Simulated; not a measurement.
# The vacancy V_Zn in ZnSe (F-43m) at charge +1, part 2 of 2

Aim: the structure, spin and electronic states of V_Zn in ZnSe (F-43m) with charge +1. The model is a cell of 54 host atoms with 1 Zn taken out.

Plane-wave PAW DFT, r2SCAN; relaxation and single points of a defect supercell at fixed charge in a uniform background.

So far: The structure; Relaxing the atoms, r2SCAN.

**2. Relaxing the atoms, r2SCAN (continued)**

Level of this step: plane-wave PAW DFT, r2SCAN; relaxation of all atoms of a defect supercell at fixed charge in a uniform background; PAW set soft_1.

Relaxation path:

```
step  energy less that of the first step (eV)  largest force component (eV/Å)
   1                                   0.0000                          0.7103
   2                                  -0.4586                          0.2789
   3                                  -0.5555                          0.0351
   4                                  -0.5566                          0.0298
   5                                  -0.5577                          0.0349
   6                                  -0.5605                          0.0784
   7                                  -0.5413                          0.1450
   8                                  -0.5635                          0.0653
   9                                  -0.5613                          0.0692
  10                                  -0.5666                          0.0253
  11                                  -0.5654                          0.0352
  12                                  -0.5676                          0.0095
```

Relaxation steps 7, 9, 11 were tried and not accepted.

The atoms that moved most (Å, from the sites as typed, ahead of the random displacement, the mean shift of all atoms taken out):

```
atom      dx      dy      dz  length
Se35   0.095   0.093   0.096   0.164
Zn23   0.019  -0.055   0.020   0.062
Zn31   0.019   0.018  -0.050   0.057
Zn52  -0.049   0.019   0.021   0.056
Zn33   0.032   0.036   0.013   0.050
Zn17   0.012   0.034   0.032   0.049
Zn29   0.030   0.015   0.032   0.046
Zn25  -0.011  -0.026   0.015   0.032
```

The largest force component ends at 0.0095 eV/Å, within the tolerance of 0.02 eV/Å. The energy fell by 0.57 eV, counted from the randomly displaced start.

The atoms nearest to the centre after the run:

```
atom  distance (Å)
Se34         2.438
Se30         2.442
Se18         2.444
Se35         2.615
Zn33         3.959
Zn17         3.961
Zn29         3.964
Zn50         3.975
Zn46         3.976
Zn21         3.977
Zn25         3.978
 Zn5         3.980
Zn13         3.980
Zn52         4.031
Zn31         4.032
Zn23         4.032
```

**3. Single point**

The relaxed structure is kept and the sampling changed to a 2×2×2 shifted mesh. This run also reports how far each state near the gap is spread, and the spin density at the nuclei.

The sampling is now a 2×2×2 shifted mesh.

The input, qp1_M3.point/input.yaml:

```yaml
crystal:
  checkpoint: "../qp1_M3.relax.run"
  host: checkpoint
total_charge: 1
basis:
  ecutwfc: 500
  xc_grid: 2
hamiltonian:
  xc: r2scan
  pseudopotentials: { kind: paw, paw: { folder: soft_1 } }
kpoints:
  mp_grid: { grid: [2, 2, 2], shift: [0.5, 0.5, 0.5] }
magnetization:
  spin_polarized: true
  initial_magnetization: 3
  spin_locking: { lock_magnetization: hard }
scf:
  occupations: { method: fermi_dirac, width: 0.01 }
  max_iter: 100
output:
  forces: true
  eigenvalues: true
  charged_corrections:
    epsilon: 7.48
    static_epsilon: 10.54
    defect_position: [0.333333, 0.666667, 0.666667]
  eigenstates: { localisation: true }
  populations: true
  efg: {}
checkpoint:
  read: "../qp1_M3.relax.run"
  write: "../qp1_M3.point.run"
  compress: false
  write_wavefunctions: false
  write_every: 100000
```

The run is started by

```bash
> dft run input.yaml --threads 6 --pin off --max-ram 37683MiB --backend cuda --events-out ev --progress --plain --runs-dir out
```

Numbers of over 12 decimals in the logs are rounded to 6 here.

What it wrote:

```text
[...]
crystal.checkpoint: the structure is that of <dir>, a `relax` run, at its step 12: its result, under r2scan at a charge of 1 e; 53 atoms read, 0 with a starting moment; crystal.structure_sha256 for this input is
[...]
concurrent solve slots: 4 of 6 are kept, ahead of what memory takes: no pass of the eigensolver takes more rounds on 4
[...]
GPU FFT provider: cuFFT
GPU libraries: cuBLAS 13.8.2, cuFFT 12.4.0, cuSOLVER 12.3.4
Crystal: 53 atoms, lattice volume = 1227.092 Å³
Basis set: ecut = 500 eV, 30923 PW (Γ), exchange–correlation on 180×180×180 points (8 copies of the dense FFT grid, shifted against one another)
Bands: 448, of which v1, the nominal top of the filled ones, is band 372 counted from 1 (371 counted from 0)
Symmetry: 1 space group operations
[...]
k-points: 4 of 8 (time reversal used)
[...]
Stability of the state it starts from, as read at its close in the collinear treatment: not read, because the mixer in use, unlike msr1, does not test its closes by its own steps (another_mixer); its run was given moments
Starting moments: Σ|m| = 3 μB on 53 of 53 sites; this step starts from the density that it was given
[...]
GPU buffer pool allocated for 729000 grid points (all kernels)
[...]
SCF iter  14: F=-234425.268334 eV  HF=-234425.268334 eV  |F-HF|=2.71e-8  |Δ(HF+E_count)|=   4.63e-8  Δρ=9.44e-7 (↑9.44e-7 ↓9.03e-7)  dr2=4.11e-8  dr2_τ=1.12e-10  dr2_m=4.97e-10  M=3.000 μB ∫|m|=3.297 μB  ethr=1.35e-11  ⟨swp⟩=4.1  Hψ=11386  notcnv=0
SCF 1 converged in 14 iterations: F = -234425.268334 eV  dr2 = 4.11e-8
[...]
this state was not tested for a lower state beside it, because the mixer in use, unlike msr1, does not test its closes by its own steps (another_mixer; see scf.mixing.algorithm and scf.lower_state_search)
SCF converged after 14 iterations
Magnetization: 3.0000 μB (373.0000 up, 370.0000 down)
Absolute magnetization: 3.2551 μB (∫|ρ↑−ρ↓|, with the PAW one-centre terms)
[...]
Per-site moments (μB) at R_I (Å): [(0.00422942, 1.007126), (0.022404, 1.007126), (0.00416513, 1.007650), [... 50 left out ...]
Free energy (F): -234425.268334 eV
[...]
Internal energy: -234425.262919 eV  (E = F + TS)
E sigma→0 (E₀):  -234425.265626 eV
Entropy (-TS):   -0.005415 eV (-0.102 meV/atom)
Fermi energy:    5.838938 (↑ 7.217949, ↓ 5.743672) eV
[...]
--- Forces (eV/Å), atoms counted from 1 ---
  atom   1  Zn    -0.02247879    -0.00615345    -0.00325543
  atom   2  Se     0.01888275    -0.00388159    -0.00556990
  [... 14 atoms left out ...]
  atom  17  Zn     0.02398559    -0.03464613    -0.03011785
  atom  18  Se    -0.03499713     0.05496531     0.05333718
  [... 2 atoms left out ...]
  atom  21  Zn    -0.07941685    -0.03327969    -0.03264902
  [... 7 atoms left out ...]
  atom  29  Zn    -0.03453043     0.02379160    -0.03744321
  atom  30  Se     0.05733747    -0.03024126     0.05378100
  [... 2 atoms left out ...]
  atom  33  Zn    -0.02794376    -0.03414864     0.02638446
  atom  34  Se     0.05078558     0.05012080    -0.03749424
  atom  35  Se    -0.04951455    -0.04871614    -0.05598468
  [... 10 atoms left out ...]
  atom  46  Zn    -0.03614538    -0.03527568    -0.07692353
  [... 3 atoms left out ...]
  atom  50  Zn    -0.03256769    -0.07693956    -0.03353802
  [... 3 atoms left out ...]
  max |Σ_I F_I| component: 4.64e-4 eV/Å
--- PAW observables at the nuclei: V_zz in 10²¹ V/m², potentials from the cell's mean, atoms counted from 1 ---
  [... 32 lines on atoms farther from the defect left out ...]
  atom  17  Zn V_zz =    -1.689002   η = 0.6086   by run symmetry: allowed
            electrostatic potential = -3942.389902 V   contact ρ = 169881.004068 e/Å³   contact ρ_s (e/Å³): all electrons -0.357308, valence -0.351692
  atom  18  Se V_zz =    +4.734335   η = 0.2671   by run symmetry: allowed
[...]
atom  21  Zn V_zz =    +1.100732   η = 0.9545   by run symmetry: allowed
[...]
atom  29  Zn V_zz =    -1.699918   η = 0.5993   by run symmetry: allowed
[...]
atom  30  Se V_zz =    +4.683477   η = 0.2641   by run symmetry: allowed
[...]
atom  33  Zn V_zz =    -1.685772   η = 0.6121   by run symmetry: allowed
[...]
atom  34  Se V_zz =    +4.708550   η = 0.2668   by run symmetry: allowed
[...]
atom  35  Se V_zz =   +18.716468   η = 0.0014   by run symmetry: allowed
[...]
atom  46  Zn V_zz =    +1.099786   η = 0.9832   by run symmetry: allowed
[...]
atom  50  Zn V_zz =    +1.097784   η = 0.9688   by run symmetry: allowed
[...]
--- Charged-cell corrections in eV (Makov–Payne, q = +1.000 e, ε = 7.480 of the electrons, 10.540 with the ions) ---
[...]
E_corr1          = +0.259677  (monopole, q²α_M/2εL)
  F Makov-Payne    = n/a  (the rows are of the electrons' constant alone; dft place-levels tells what screens the charge)
[...]
--- Band table (eV; the first three rows and the last of 8) ---
[...]
[... further k-points left out ...]
--- Löwdin populations: 53 sites ---
  site symbol       q [e]    m [muB]
     0     Zn     10.7024     0.0003
     1     Se     17.0777     0.0381
  [... 14 atoms left out ...]
    16     Zn     10.7040     0.0001
    17     Se     16.8918     0.3594
  [... 2 atoms left out ...]
    20     Zn     10.7028    -0.0008
  [... 7 atoms left out ...]
    28     Zn     10.7042     0.0001
    29     Se     16.8922     0.3584
  [... 2 atoms left out ...]
    32     Zn     10.7041     0.0001
    33     Se     16.8919     0.3584
    34     Se     16.7909     0.5795
  [... 10 atoms left out ...]
    45     Zn     10.7028    -0.0008
  [... 3 atoms left out ...]
    49     Zn     10.7027    -0.0008
  [... 3 atoms left out ...]
  spilling = 0.006397 (of n_electrons = 743.000000)
```

Run time: 34 s. Hardware: 1 × NVIDIA H100 80GB HBM3 with 6 threads of AMD EPYC 7R13 (Zen 3), shared host; peak memory 3.8 GiB; 2.5 min of CPU time.

Under r2SCAN at a 2×2×2 shifted mesh the largest force component on this structure is 0.11 eV/Å, so it isn't at rest in these settings.

From eigenstates.tsv, first k-point; energies on the run's zero. The participation number counts the atoms that a state is spread over, of 53; bands count from 0.

```csv
spin,band,energy (eV),occupation,participation,largest share on,share
down,362,5.294,1.00,32.1,Se43,0.09
down,363,5.294,1.00,32.1,Se39,0.08
down,364,5.325,1.00,39.0,Se10,0.05
down,365,5.386,1.00,34.8,Se30,0.05
down,366,5.508,1.00,33.4,Se4,0.06
down,367,5.508,1.00,33.4,Se8,0.06
down,368,5.781,0.02,27.3,Se30,0.09
down,369,5.781,0.02,27.3,Se18,0.12
down,370,5.972,0.00,3.4,Se35,0.53
down,371,6.191,0.00,10.0,Se30,0.24
down,372,6.191,0.00,10.0,Se18,0.25
up,367,5.377,1.00,27.4,Se30,0.10
up,368,5.377,1.00,27.6,Se34,0.10
up,369,5.555,1.00,26.4,Se18,0.12
up,370,5.555,1.00,26.4,Se34,0.12
up,371,5.934,1.00,35.3,Se30,0.07
up,372,5.934,1.00,35.3,Se34,0.07
up,373,8.495,0.00,50.6,Zn1,0.03
up,374,9.185,0.00,44.7,Zn23,0.03
up,375,9.391,0.00,38.5,Zn9,0.06
up,376,9.594,0.00,40.2,Zn38,0.05
up,377,9.594,0.00,40.2,Zn1,0.06
```

Löwdin populations of the atoms near the centre, and their excess over far atoms of the same element, which can also hold differences between inequivalent host sites (the log counts sites from 0):

```
atom  distance from the centre (Å)  electrons  excess
Se34                          2.44     16.892  -0.166
Se30                          2.44     16.892  -0.166
Se18                          2.44     16.892  -0.166
Se35                          2.61     16.791  -0.267
Zn33                          3.96     10.704   0.002
Zn17                          3.96     10.704   0.002
Zn29                          3.96     10.704   0.002
Zn50                          3.98     10.703   0.001
```

The largest moments in the atoms' spheres: Se35 0.32, Se18 0.20, Se34 0.20, Se30 0.20, Se24 0.08, Se53 0.08 μB.

Contact couplings A = (2/3) μ0 ge μB gN μN ρs / (2S h), for each element's most abundant magnetic isotope:

```
atom  isotope  distance from the centre (Å)  contact spin density (e/Å³)  A (MHz)
Se34     77Se                          2.44                         1.12     47.6
Se18     77Se                          2.44                         1.12     47.4
Se30     77Se                          2.44                         1.12     47.4
Se35     77Se                          2.61                         1.08     45.7
Se24     77Se                          6.16                        0.314     13.3
Se53     77Se                          6.17                        0.311     13.1
Se32     77Se                          6.17                        0.309     13.1
Se41     77Se                          6.17                        0.217      9.2
Se49     77Se                          6.17                        0.216      9.1
Se20     77Se                          6.17                        0.216      9.1
```

From the caveats of place-levels on the r2SCAN run of this state at a 2×2×2 shifted mesh, each cut to its opening words:

- charge +1 (3 μB): it parts from the run at its places by a charge that spreads by about 1.9 Å along one vector (1.7 Å or more is wide), by its potential at epsilon 7.48, taken [...]
- charge +1 (3 μB): the host's ions (past the first shell or, of a walk that freed a part, those that it held) aren't shown at rest: they stand up to 0.062 Å off their sites, 0.91 [...]
- charge +1 (3 μB): its moments are held at its close (magnetization.spin_locking), by a field of 0.095 eV a Bohr magneton, and its energy and levels are of the state that this [...]
- charge +1 (3 μB): flagged: stability check not made

**4. What came out**

```yaml
charge: +1
total_moment: 3.00 μB, locked in the input
energy_over_the_lowest_state_of_this_charge_uncorrected: 0.09 eV
energy_gained_in_the_first_finished_relaxation_of_this_state_as_set_up: 0.57 eV, from the randomly displaced start
largest_displacement_from_the_ideal_sites: 0.16 Å
atoms_nearest_to_the_centre: Se 2.44, Se 2.44, Se 2.44, Se 2.61, Zn 3.96, Zn 3.96, Zn 3.96, Zn 3.98, Zn 3.98, Zn 3.98, Zn 3.98, Zn 3.98, Zn 3.98 Å
states_at_the_filling_edge: filled in part
largest_moment_in_an_atom_s_sphere: 0.32 μB on Se35
```

In words: At charge +1 the cell relaxes by 0.57 eV from its start (a figure that depends in part on that start) in its first finished relaxation; after the last one (r2SCAN) atoms stand up to 0.16 Å from the ideal sites. place-levels (r2SCAN) holds charge +1 at 1 μB (lowest) and 3 μB (0.13 eV over the lowest), and puts (+1/0) at -0.04 eV (with band filling) above the valence top, with a gap of 1.86 eV. Another run of this charge, with another spin or start, lies 0.09 eV lower under r2SCAN at a 2×2×2 shifted mesh, a margin that sampling or further relaxation can turn. The energy fell by 0.568 eV from the randomly displaced start; against the sites as typed, Se35 ends farthest off, by 0.16 Å, once the mean shift is taken out. Under r2SCAN at a 2×2×2 shifted mesh, some levels at the filling edge are filled in part, under a smearing of 0.01 eV. Under r2SCAN the spin or a carrier reads as spread out; as far as it is, those hyperfine couplings shrink as the cell grows and aren't those of a centre alone. Limits: r2SCAN makes the gap too small and tends to spread out bound carriers; force components of up to 0.11 eV/Å remain in a run at the final settings.

[Logs are printed without paths, hosts, clocks, repeated set-up lines and the standing remarks that a program may print on its own settings, such as how far it seeks lower states.]

[Hosts, paths, dates, database ids (printed as entryN), source tags and the programs' standing remarks are cut or masked in the printed files.]

[A defect's name tells the site on which it was built; relaxed atoms can leave that site.]

[For some hosts the program warned that the k-mesh of the response run may be too coarse for force constants and the static dielectric constant; such warnings are not shown here.]
